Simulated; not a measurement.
# The (110) face of TiS (16-atom slab): surface electronic structure, part 2 of 3

Wanted: the bands by layer, the work function or ionisation potential, and valence spectra of the (110) face of TiS (16-atom slab).

DFT, PBEsol, plane-wave PAW, default files, scalar-relativistic.

So far, work function, upper face (eV): step 3 (relaxing the atoms) 3.67.

## 4. Layer-resolved bands, DOS and potential

The main run: bands along the zone's path, each state's share in the top and middle regions, the DOS and the planar potential.

Input file input.yaml:

```yaml
crystal:
  lattice:
    - [3.21706211, 0.0, 0.0]
    - [0.0, 5.6589057906, 0.0]
    - [0.0, 0.0, 25.4350977353]
  atoms:
    - { symbol: Ti, position: [0.0, 0.2807936149, 0.7065681163] }
    - { symbol: S, position: [0.5, -0.0175511533, 0.7262439848] }
    - { symbol: Ti, position: [0.0, 0.8369607165, 0.6581760015] }
    - { symbol: S, position: [0.5, 0.5031106253, 0.6577172018] }
    - { symbol: Ti, position: [0.0, 0.3304210852, 0.5945699013] }
    - { symbol: S, position: [0.5, -0.0013900415, 0.5943857319] }
    - { symbol: Ti, position: [0.0, 0.833333333, 0.532112819] }
    - { symbol: S, position: [0.5, 0.5, 0.532112819] }
    - { symbol: Ti, position: [0.0, 0.333333333, 0.467887181] }
    - { symbol: S, position: [0.5, 0.0, 0.467887181] }
    - { symbol: Ti, position: [0.0, 0.8304210852, 0.4054300987] }
    - { symbol: S, position: [0.5, 0.4986099585, 0.4056142681] }
    - { symbol: Ti, position: [0.0, 0.3369607165, 0.3418239985] }
    - { symbol: S, position: [0.5, 0.0031106253, 0.3422827982] }
    - { symbol: Ti, position: [0.0, 0.7807936149, 0.2934318837] }
    - { symbol: S, position: [0.5, 0.4824488467, 0.2737560152] }
kpoints:
  mp_grid: { grid: [12, 8, 1] }
scf:
  occupations: { method: fermi_dirac, width: 0.05 }
  n_extra_bands: 15
hamiltonian:
  xc: pbesol
  pseudopotentials: { kind: paw }
output:
  forces: true
  write_potential: true
  volumetric_format: []
  dos:
    projected: true
    de: 0.05
    e_range: [-30, 12]
    method: { smearing: { sigma: 0.15, scheme: gaussian } }
  eigenstates:
    kpoints:
      - [0.5, 0.0, 0.0]
      - [0.45833333, 0.0, 0.0]
      - [0.41666667, 0.0, 0.0]
      - [0.375, 0.0, 0.0]
      - [0.33333333, 0.0, 0.0]
      - [0.29166667, 0.0, 0.0]
      # [... 28 more points ...]
      - [0.5, 0.16666667, 0.0]
      - [0.5, 0.08333333, 0.0]
    e_range: [-8.0, 4.0]
    unfold:
      supercell_matrix: [[1, 0, 0], [0, 1, 0], [0, 0, 1]]
      layers:
        axis: 3
        edges: [0.133074, 0.373856, 0.400128, 0.599872, 0.626372, 0.883506]
```

Launch:

```sh
dft run input.yaml --threads 4 --pin off --max-ram 14336MiB --backend cpu --events-out ev --progress --plain --runs-dir out
```

Numbers of over 12 decimals in the logs are rounded to 6 here.

The program printed:

```text
[...]
Crystal: 16 atoms, lattice volume = 463.047 Å³
Basis set: ecut = 420 eV, 9085 PW (Γ), exchange–correlation on 48×80×360 points (8 copies of the dense FFT grid, shifted against one another)
Bands: 87, of which v1, the nominal top of the filled ones, is band 72 counted from 1 (71 counted from 0)
Symmetry: 4 space group operations
[...]
k-points: 35 of 96 (time reversal used)
[...]
SCF iter   1: F=—  HF=-26892.335575 eV  |F-HF|=—  |Δ(HF+E_count)|=         —  Δρ=9.09e-3  dr2=1.64e0  ethr=1.77e-3  ⟨swp⟩=8.6  Hψ=14759  notcnv=0
[...]
SCF iter  10: F=-26892.230634 eV  HF=-26892.230634 eV  |F-HF|=2.82e-8  |Δ(HF+E_count)|=   1.30e-7  Δρ=2.54e-6  dr2=7.51e-8  ethr=6.94e-11  ⟨swp⟩=20.0  Hψ=25286  notcnv=0
SCF 1 converged in 10 iterations: F = -26892.230634 eV  dr2 = 7.51e-8
[...]
SCF converged after 10 iterations
Free energy (F): -26892.230634 eV
[...]
Internal energy: -26892.157632 eV  (E = F + TS)
E sigma→0 (E₀):  -26892.194133 eV
Entropy (-TS):   -0.073002 eV (-4.563 meV/atom)
Fermi energy:    5.206510 eV
[...]
--- Forces (eV/Å), atoms counted from 1 ---
  atom   1  Ti    -0.00000000    -0.00072957     0.00149333
  atom   2  S     -0.00000000    -0.00062415     0.00579290
  atom   3  Ti     0.00000000     0.00029617    -0.00516963
  atom   4  S     -0.00000000     0.00327073     0.00420810
  atom   5  Ti    -0.00000000    -0.00031275    -0.00526242
  atom   6  S      0.00000000    -0.00375406    -0.00263278
  atom   7  Ti    -0.00000000    -0.05702833    -0.13492902
  atom   8  S     -0.00000000     0.05886351    -0.21085845
  atom   9  Ti    -0.00000000    -0.05702833     0.13492902
  atom  10  S     -0.00000000     0.05886351     0.21085845
  atom  11  Ti    -0.00000000    -0.00031275     0.00526242
  atom  12  S      0.00000000    -0.00375406     0.00263278
  atom  13  Ti     0.00000000     0.00029617     0.00516963
  atom  14  S     -0.00000000     0.00327073    -0.00420810
  atom  15  Ti    -0.00000000    -0.00072957    -0.00149333
  atom  16  S     -0.00000000    -0.00062415    -0.00579290
  max |Σ_I F_I| component: 3.69e-5 eV/Å
--- Band table (eV; the first three rows and the last of 35) ---
  k-point 0: bands = [... 68 lower, 4.6577, 4.6640, 4.9751, 5.0452, 5.2155, 5.2607, 5.5347, 5.6739, ... 11 higher]
  k-point 1: bands = [... 68 lower, 4.4662, 4.6435, 4.9695, 5.0895, 5.2805, 5.3220, 5.4522, 5.5945, ... 11 higher]
  k-point 2: bands = [... 68 lower, 4.0709, 4.5523, 4.6782, 4.9358, 5.3975, 5.4534, 5.4842, 5.5228, ... 11 higher]
  k-point 34: bands = [... 68 lower, 4.4639, 4.4639, 4.8343, 4.8343, 5.3008, 5.3008, 6.2114, 6.2114, ... 11 higher]
```

It took 2.3 min on 4 threads of Arm Neoverse V1, shared host; peak memory 2.1 GiB.

Numbers from this step:

- free energy: -26892.2306 eV
- energy at zero smearing: -26892.1941 eV
- smearing term TS: 0.07300 eV
- Fermi energy: 5.207 eV
- zero of energy: Fermi level
- share of occupied states in no projected shell: 0.0181 of the occupied states in the window
- DOS at the Fermi level: 9.756 states/eV/cell
- work function, upper face: 3.665 eV
- work function, lower face: 3.665 eV

A(k,E), total over k along the path and E. Zero: Fermi level.

Values in eV⁻¹, 12 rows by 16 columns, each cell a mean:
```
3.5 4.6 6.4 7.9 8.8 8.6 7.9 9.2 9.2 7.4 6.1 5.9 5.1 4.6 3.9 3.5
6.4 6.6 7.2 6.9 6.5 6.9 6.6 4.9 4.4 4.9 5.4 4.2 3.4 3.5 5.0 6.2
6.1 6.2 6.1 6.0 4.8 4.4 4.0 3.0 2.8 4.1 5.6 6.5 6.4 6.3 6.2 6.1
1.8 1.7 1.8 2.7 4.0 3.2 4.0 5.6 6.1 5.5 3.6 2.7 2.9 3.0 2.4 1.9
0.9 0.8 0.8 0.9 1.7 3.8 3.4 3.0 2.6 1.4 0.9 0.7 0.7 0.7 0.8 0.8
3.8 3.5 3.2 3.3 4.4 4.7 5.1 5.8 5.2 3.4 2.5 1.9 2.0 2.2 2.9 3.7
3.8 3.9 4.1 5.2 7.0 8.0 8.4 9.2 9.4 7.3 5.9 5.2 4.8 4.7 4.5 3.8
4.5 4.0 4.5 6.3 7.3 5.6 5.5 4.4 4.5 6.7 4.9 5.2 5.5 5.4 4.9 4.6
3.9 5.2 6.2 6.7 3.2 2.8 2.6 2.5 2.6 4.7 7.2 5.6 4.6 4.0 3.6 3.7
4.9 5.7 6.7 4.0 2.9 2.7 2.0 2.4 3.0 3.1 5.2 5.9 5.5 5.8 5.7 4.9
5.7 5.4 4.2 3.1 3.2 3.1 3.3 3.0 2.6 2.7 3.2 5.5 5.5 5.0 5.4 5.8
2.4 2.1 1.1 1.5 1.9 2.1 2.3 2.2 2.2 1.9 1.2 1.0 2.2 2.9 2.6 2.3
```
Columns: k along the path (Å⁻¹) from 0 to 3.06 (not evenly spaced); rows upwards: E (eV) from -7.7 to 1.29.

A(k,E), top over k along the path and E. Zero: Fermi level.

Ten even steps from '0' (0.11 eV⁻¹) to '9' (2.88 eV⁻¹), each cell a mean:
```
3345679998877788899987765555555554433
3334456677777766788887544554322233333
7778887766666677766666677644333345677
6666777766666664221123466665555566676
4444444544444434321124433445555544444
3333333344221222345554455544455444333
0000000112332233445443321111111111100
0000000000133333333221000000000000000
0000000000023322111111000000000000000
1111111111244445555443210000000001111
4444433445744445566643343322333334444
3333334467666655555566544555444444333
3333444564455567778766755555555443333
3333345655776655544465454333333333333
3333355346322233211114546643222333333
2235754552211222221223564455433322222
6654345643333211112222355545666655666
3333445321111111122222223444455555433
3334442222221112221122223442222223333
2233321111111222222221111234332222222
1112100011111111111111110001233222111
1110000000000000000000000000000011111
```
Columns: k along the path (Å⁻¹) from 0 to 3.06 (not evenly spaced); rows upwards: E (eV) from -7.7 to 1.29.

A(k,E), middle over k along the path and E. Zero: Fermi level.

Ten even steps from '_' (0.24 eV⁻¹) to '@' (5.56 eV⁻¹), each cell a mean:
```
......::::::----==++****++**++==++++++++==============--------::..........
........::::----==++++++**++----==******++==--------::::..................
::::::::::----==------==========--::::::::::::::......__________......::::
----------------::::--------::....__________..............____......::----
====++++++++++++==--::::::::..::..________....::::--======------==========
--------::----------............::::::::::--++******++++++++**++++==------
______________....::--::....::::--======++++==::....____..........________
____________________..::::::::--======--::..______________________________
________________________..............____________________________________
......________________....................______________________________..
::::::::::::::::::::::--============----::........______________....::::::
............::::::--==************%%@@%%**++==--::::............::::::....
..........::::::::--##******########**##%%======++==--------------::::....
::::::::::::::::==%%++==----------::..::==##--::::--====++++++++==----::::
------::::::::==##--........::--::______..::##==::::------------::--------
......::::--++**==..................____....--**++--::::::::::::..........
......::--++++==::::........________......::::==****--::::::::::::........
::::--++++++++::..........________..::::::::....--======--::::::----::::::
####**++====------::::......____..................--++==========++**######
==========--........::::::::::::::..............::--==**++==========----==
......::....................----::::::::::::::::..____..::----::..........
........__________..........______........____________________............
```
Columns: k along the path (Å⁻¹) from 0 to 3.06 (not evenly spaced); rows upwards: E (eV) from -7.7 to 1.29.

Peaks of A(k,E) at the labelled points: for each region the eleven nearest the zero at most, each over 6 % of that point's highest, and the highest may be left out; weight and spread sum the levels within three half widths or 0.3 eV, so near peaks share levels. Peaks of the spectral function, the first 40 of 114 rows:

| point | weight on | E (eV) | A (1/eV) | weight near the peak | rms spread of levels (eV) |
| --- | --- | --- | --- | --- | --- |
| X | total | -7.52 | 2.575 | 3 | 0.379 |
| X | total | -6.36 | 8.751 | 7 | 0.193 |
| X | total | -5.5 | 5.564 | 4 | 0.2 |
| X | total | -4.64 | 5.493 | 5 | 0.242 |
| X | total | -3.68 | 4.325 | 4 | 0.329 |
| X | total | -3.06 | 5.128 | 5 | 0.281 |
| X | total | -0.62 | 6.975 | 8 | 0.313 |
| X | total | 0.2 | 7.59 | 7 | 0.215 |
| X | top | -6.96 | 0.792 | 1.009 | 0.416 |
| X | top | -6.34 | 1.18 | 1.054 | 0.248 |
| X | top | -5.5 | 2.159 | 1.597 | 0.179 |
| X | top | -4.66 | 1.21 | 1.181 | 0.266 |
| X | top | -4.06 | 1.139 | 1.331 | 0.324 |
| X | top | -3.66 | 1.272 | 1.632 | 0.38 |
| X | top | -3.08 | 1.569 | 1.535 | 0.286 |
| X | top | -0.62 | 1.513 | 1.928 | 0.331 |
| X | top | 0.2 | 2.749 | 2.38 | 0.191 |
| X | top | 1.28 | 1.241 | 1.239 | 0.305 |
| X | middle | -6.36 | 5.212 | 3.909 | 0.148 |
| X | middle | -5.38 | 0.96 | 0.54 | 0.263 |
| X | middle | -4.58 | 2.521 | 2.196 | 0.206 |
| X | middle | -3.72 | 1.355 | 1.112 | 0.327 |
| X | middle | -2.88 | 1.825 | 1.358 | 0.135 |
| X | middle | -0.62 | 3.184 | 3.288 | 0.277 |
| X | middle | -0.2 | 2.155 | 3.281 | 0.325 |
| Γ | total | -5.52 | 4.138 | 3 | 0.156 |
| Γ | total | -4.06 | 7.841 | 9 | 0.296 |
| Γ | total | -3.82 | 7.637 | 10 | 0.311 |
| Γ | total | -3.46 | 8.603 | 11 | 0.332 |
| Γ | total | -2.42 | 4.758 | 3 | 0.168 |
| Γ | total | -2.06 | 3.882 | 5 | 0.328 |
| Γ | total | -1.72 | 4.28 | 4 | 0.28 |
| Γ | total | -0.5 | 5.24 | 6 | 0.239 |
| Γ | total | 0 | 6.814 | 9 | 0.376 |
| Γ | total | 0.88 | 9.963 | 13 | 0.349 |
| Γ | total | 1.18 | 8.602 | 10 | 0.257 |
| Γ | top | -6.22 | 0.712 | 0.607 | 0.209 |
| Γ | top | -5.52 | 1.126 | 0.798 | 0.151 |
| Γ | top | -4.1 | 2.31 | 1.888 | 0.202 |
| Γ | top | -3.42 | 1.945 | 1.63 | 0.196 |

The DOS has structure finer than the step of the table below, so its rows give means over 0.5 eV, whole bins alone (the curve runs from -17.6 to 1.02 eV). Peaks (eV: height): total -6.47: 12.4, -3.77: 14.7, -0.78: 17.4, 0.23: 14.8; S 3p -6.47: 8.84, -3.77: 10.5, -3.17: 9.55; Ti 3d -3.77: 3.67, -0.78: 14.1, 0.23: 12.8; Ti 4s -14.68: 1.16, -13.57: 0.472, -6.67: 1.06, -0.78: 1.14; Ti 4p* -4.28: 0.252, -0.78: 1.19, 0.23: 0.723.

* holds the states left over by the projection beside any projected weight of its own. The DOS by E, zero at the Fermi level; means over each step; values in states/eV/cell:

| E (eV) | total | S 3p | Ti 3d | Ti 4s | Ti 4p* | S 3s |
| --- | --- | --- | --- | --- | --- | --- |
| -16.5 | 0 | 0 | 0 | 0 | 0 | 0 |
| -16.0 | 0.0853 | 3.0e-4 | 7.2e-4 | 0.0405 | 2.8e-4 | 0.0434 |
| -15.5 | 1.31 | 0.00939 | 0.0174 | 0.551 | 0.00917 | 0.716 |
| -15.0 | 3.01 | 0.0389 | 0.0826 | 0.940 | 0.0362 | 1.91 |
| -14.5 | 6.26 | 0.101 | 0.344 | 1.02 | 0.0879 | 4.70 |
| -14.0 | 10.2 | 0.149 | 0.982 | 0.601 | 0.115 | 8.34 |
| -13.5 | 7.71 | 0.0804 | 0.743 | 0.393 | 0.0620 | 6.42 |
| -13.0 | 3.39 | 0.0438 | 0.344 | 0.0940 | 0.0236 | 2.88 |
| -12.5 | 0.0354 | 4.0e-4 | 0.00390 | 2.3e-4 | 2.2e-4 | 0.0306 |
| -12.0 | 0 | 0 | 0 | 0 | 0 | 0 |
| -11.5 | 0 | 0 | 0 | 0 | 0 | 0 |
| -11.0 | 0 | 0 | 0 | 0 | 0 | 0 |
| -10.5 | 0 | 0 | 0 | 0 | 0 | 0 |
| -10.0 | 0 | 0 | 0 | 0 | 0 | 0 |
| -9.5 | 0 | 0 | 0 | 0 | 0 | 0 |
| -9.0 | 0 | 0 | 0 | 0 | 0 | 0 |
| -8.5 | 1.6e-4 | 9.4e-5 | 0 | 4.7e-5 | 0 | 0 |
| -8.0 | 0.167 | 0.103 | 0.0149 | 0.0474 | 0.00118 | 9.3e-4 |
| -7.5 | 1.80 | 1.21 | 0.197 | 0.343 | 0.0206 | 0.0284 |
| -7.0 | 6.27 | 4.39 | 0.873 | 0.817 | 0.0863 | 0.110 |
| -6.5 | 11.4 | 8.06 | 2.02 | 0.913 | 0.169 | 0.192 |
| -6.0 | 8.74 | 6.36 | 1.54 | 0.490 | 0.153 | 0.189 |
| -5.5 | 9.56 | 7.12 | 1.64 | 0.437 | 0.194 | 0.171 |
| -5.0 | 9.26 | 6.83 | 1.77 | 0.313 | 0.199 | 0.143 |
| -4.5 | 11.8 | 8.55 | 2.67 | 0.227 | 0.235 | 0.128 |
| -4.0 | 13.5 | 9.64 | 3.44 | 0.153 | 0.231 | 0.0915 |
| -3.5 | 12.3 | 9.03 | 2.85 | 0.109 | 0.204 | 0.0841 |
| -3.0 | 9.84 | 7.32 | 2.20 | 0.0605 | 0.148 | 0.118 |
| -2.5 | 1.35 | 1.02 | 0.299 | 0.00737 | 0.0249 | 0.00810 |
| -2.0 | 0.416 | 0.0267 | 0.348 | 0.0125 | 0.0250 | 0.00422 |
| -1.5 | 3.79 | 0.233 | 3.22 | 0.0854 | 0.233 | 0.0217 |
| -1.0 | 11.6 | 0.544 | 9.57 | 0.706 | 0.728 | 0.0521 |
| -0.5 | 11.3 | 0.543 | 9.39 | 0.527 | 0.752 | 0.0526 |
| 0.0 | 11.3 | 0.504 | 9.81 | 0.327 | 0.599 | 0.0622 |
| 0.5 | 12.0 | 0.587 | 10.4 | 0.332 | 0.575 | 0.0776 |

Simulated valence spectra by photon energy, shown to 13 eV, since a deeper line would dwarf them at some energies; the 100 % can be that line's tail at the edge; this run's widths, added to any smearing of the DOS itself: Gaussian 0.35 eV, Lorentzian 0.2 eV plus 0.03 an eV of depth. The intensity by binding energy, zero at the Fermi level; values in % of the maximum within 13 eV:

| binding energy (eV) | 21.2 eV | 60 eV | 1486.7 eV | 2984.3 eV | 5414.7 eV |
| --- | --- | --- | --- | --- | --- |
| -1.0 | 2.61 | 2.64 | 1.40 | 0.813 | 0.618 |
| -0.5 | 6.17 | 7.03 | 2.60 | 1.38 | 1.01 |
| 0.0 | 45.1 | 58.6 | 14.5 | 6.68 | 4.51 |
| 0.5 | 84.6 | 92.9 | 30.0 | 14.9 | 10.8 |
| 1.0 | 81.6 | 84.3 | 30.5 | 15.8 | 11.8 |
| 1.5 | 35.0 | 33.5 | 13.7 | 6.68 | 4.56 |
| 2.0 | 13.8 | 10.9 | 7.66 | 4.01 | 2.67 |
| 2.5 | 25.4 | 15.0 | 18.1 | 9.31 | 5.64 |
| 3.0 | 75.5 | 40.7 | 56.3 | 28.9 | 17.2 |
| 3.5 | 95.5 | 49.8 | 71.4 | 36.2 | 21.2 |
| 4.0 | 98.9 | 50.9 | 74.9 | 38.4 | 22.7 |
| 4.5 | 87.2 | 43.0 | 69.7 | 37.0 | 23.0 |
| 5.0 | 73.0 | 35.2 | 61.7 | 34.2 | 22.4 |
| 5.5 | 69.4 | 32.5 | 61.4 | 35.2 | 24.0 |
| 6.0 | 63.3 | 27.6 | 59.6 | 35.3 | 24.9 |
| 6.5 | 63.2 | 25.7 | 62.0 | 37.5 | 27.2 |
| 7.0 | 39.3 | 15.3 | 41.5 | 26.3 | 20.1 |
| 7.5 | 16.3 | 6.33 | 18.6 | 12.4 | 9.90 |
| 8.0 | 5.87 | 2.51 | 7.42 | 5.24 | 4.36 |
| 8.5 | 2.88 | 1.43 | 4.39 | 3.34 | 2.91 |
| 9.0 | 1.86 | 1.07 | 3.70 | 3.04 | 2.77 |
| 9.5 | 1.35 | 0.918 | 3.68 | 3.23 | 3.05 |
| 10.0 | 1.03 | 0.872 | 4.08 | 3.76 | 3.63 |
| 10.5 | 0.827 | 0.918 | 4.94 | 4.72 | 4.63 |
| 11.0 | 0.679 | 1.08 | 6.53 | 6.38 | 6.33 |
| 11.5 | - | 1.47 | 9.57 | 9.50 | 9.48 |
| 12.0 | - | 2.47 | 16.4 | 16.4 | 16.4 |
| 12.5 | - | 6.09 | 38.4 | 38.5 | 38.5 |

Maxima picked by a test of local sharpness, so broad peaks and shoulders can be missing; peaks within 0.45 eV of a curve's cut are left out. Valence peaks, by row:

| photon energy (eV) | binding energy (eV) | height (% of the maximum within 13 eV) | main shell | its share (%) |
| --- | --- | --- | --- | --- |
| 21.2 | 6.35 | 64.96 | S 3p | 76.06 |
| 21.2 | 3.85 | 100 | S 3p | 71.51 |
| 21.2 | 0.75 | 97.46 | Ti 3d | 93.3 |
| 60 | 13.5 | 23.91 | S 3s | 73.01 |
| 60 | 3.8 | 51.72 | Ti 3d | 62 |
| 60 | 0.75 | 100 | Ti 3d | 97.76 |
| 1487 | 13.9 | 215.3 | S 3s | 96.91 |
| 1487 | 6.4 | 62.85 | S 3p | 74.02 |
| 1487 | 5.6 | 61.64 | S 3p | 76.81 |
| 1487 | 3.9 | 75.25 | S 3p | 83.7 |
| 1487 | 0.75 | 36.38 | Ti 3d | 59.56 |
| 2984 | 13.9 | 221.4 | S 3s | 97.37 |
| 2984 | 6.45 | 37.83 | S 3p | 60.36 |
| 2984 | 5.7 | 35.74 | S 3p | 63.93 |
| 2984 | 3.9 | 38.4 | S 3p | 80.04 |
| 2984 | 0.8 | 18.88 | Ti 4s | 36.91 |
| 5415 | 13.9 | 224.4 | S 3s | 97.33 |
| 5415 | 6.45 | 27.33 | S 3p | 44.03 |
| 5415 | 0.8 | 14.26 | Ti 4s | 55.5 |

The planar mean, electrostatic potential oscillates, so the rows of the table below give means over windows of 1.7 Å about each position, cut where the curve ends. Its maxima inside the range that stand out by 2 % of the span (Å: eV): 7.8: -7.09, 9.5: -5.12, 11.2: -5.48, 12.7: -4.82, 14.3: -5.48, 16.0: -5.12, 17.7: -7.09. Its minima: 7.3: -8.72, 8.6: -10.1, 10.3: -9.54, 11.9: -9.54, 13.6: -9.54, 15.1: -9.54, 16.8: -10.1, 18.1: -8.72.

From the Fermi level. The planar mean, electrostatic potential by z; means over each step:

| z (Å) | planar mean, electrostatic potential (eV) |
| --- | --- |
| 0.85 | 3.66 |
| 2.55 | 3.66 |
| 4.25 | 3.63 |
| 5.95 | 0.689 |
| 7.65 | -8.20 |
| 9.35 | -7.87 |
| 11.05 | -7.91 |
| 12.75 | -7.62 |
| 14.45 | -7.90 |
| 16.15 | -7.90 |
| 17.85 | -8.05 |
| 19.55 | 1.04 |
| 21.25 | 3.64 |
| 22.95 | 3.66 |
| 24.65 | 3.66 |

(Part 2 of 3 ends here.)

[Logs are printed without paths, hosts, clocks, repeated set-up lines and the standing remarks that a program may print on its own settings, such as how far it seeks lower states.]

[Hosts, paths, dates, database ids (printed as entryN), source tags and the programs' standing remarks are cut or masked in the printed files.]

[Maps of the electrostatic potential energy from the program leave out the sawtooth potential of an applied field or a dipole correction, so their vacuum need not be flat; work functions include it.]
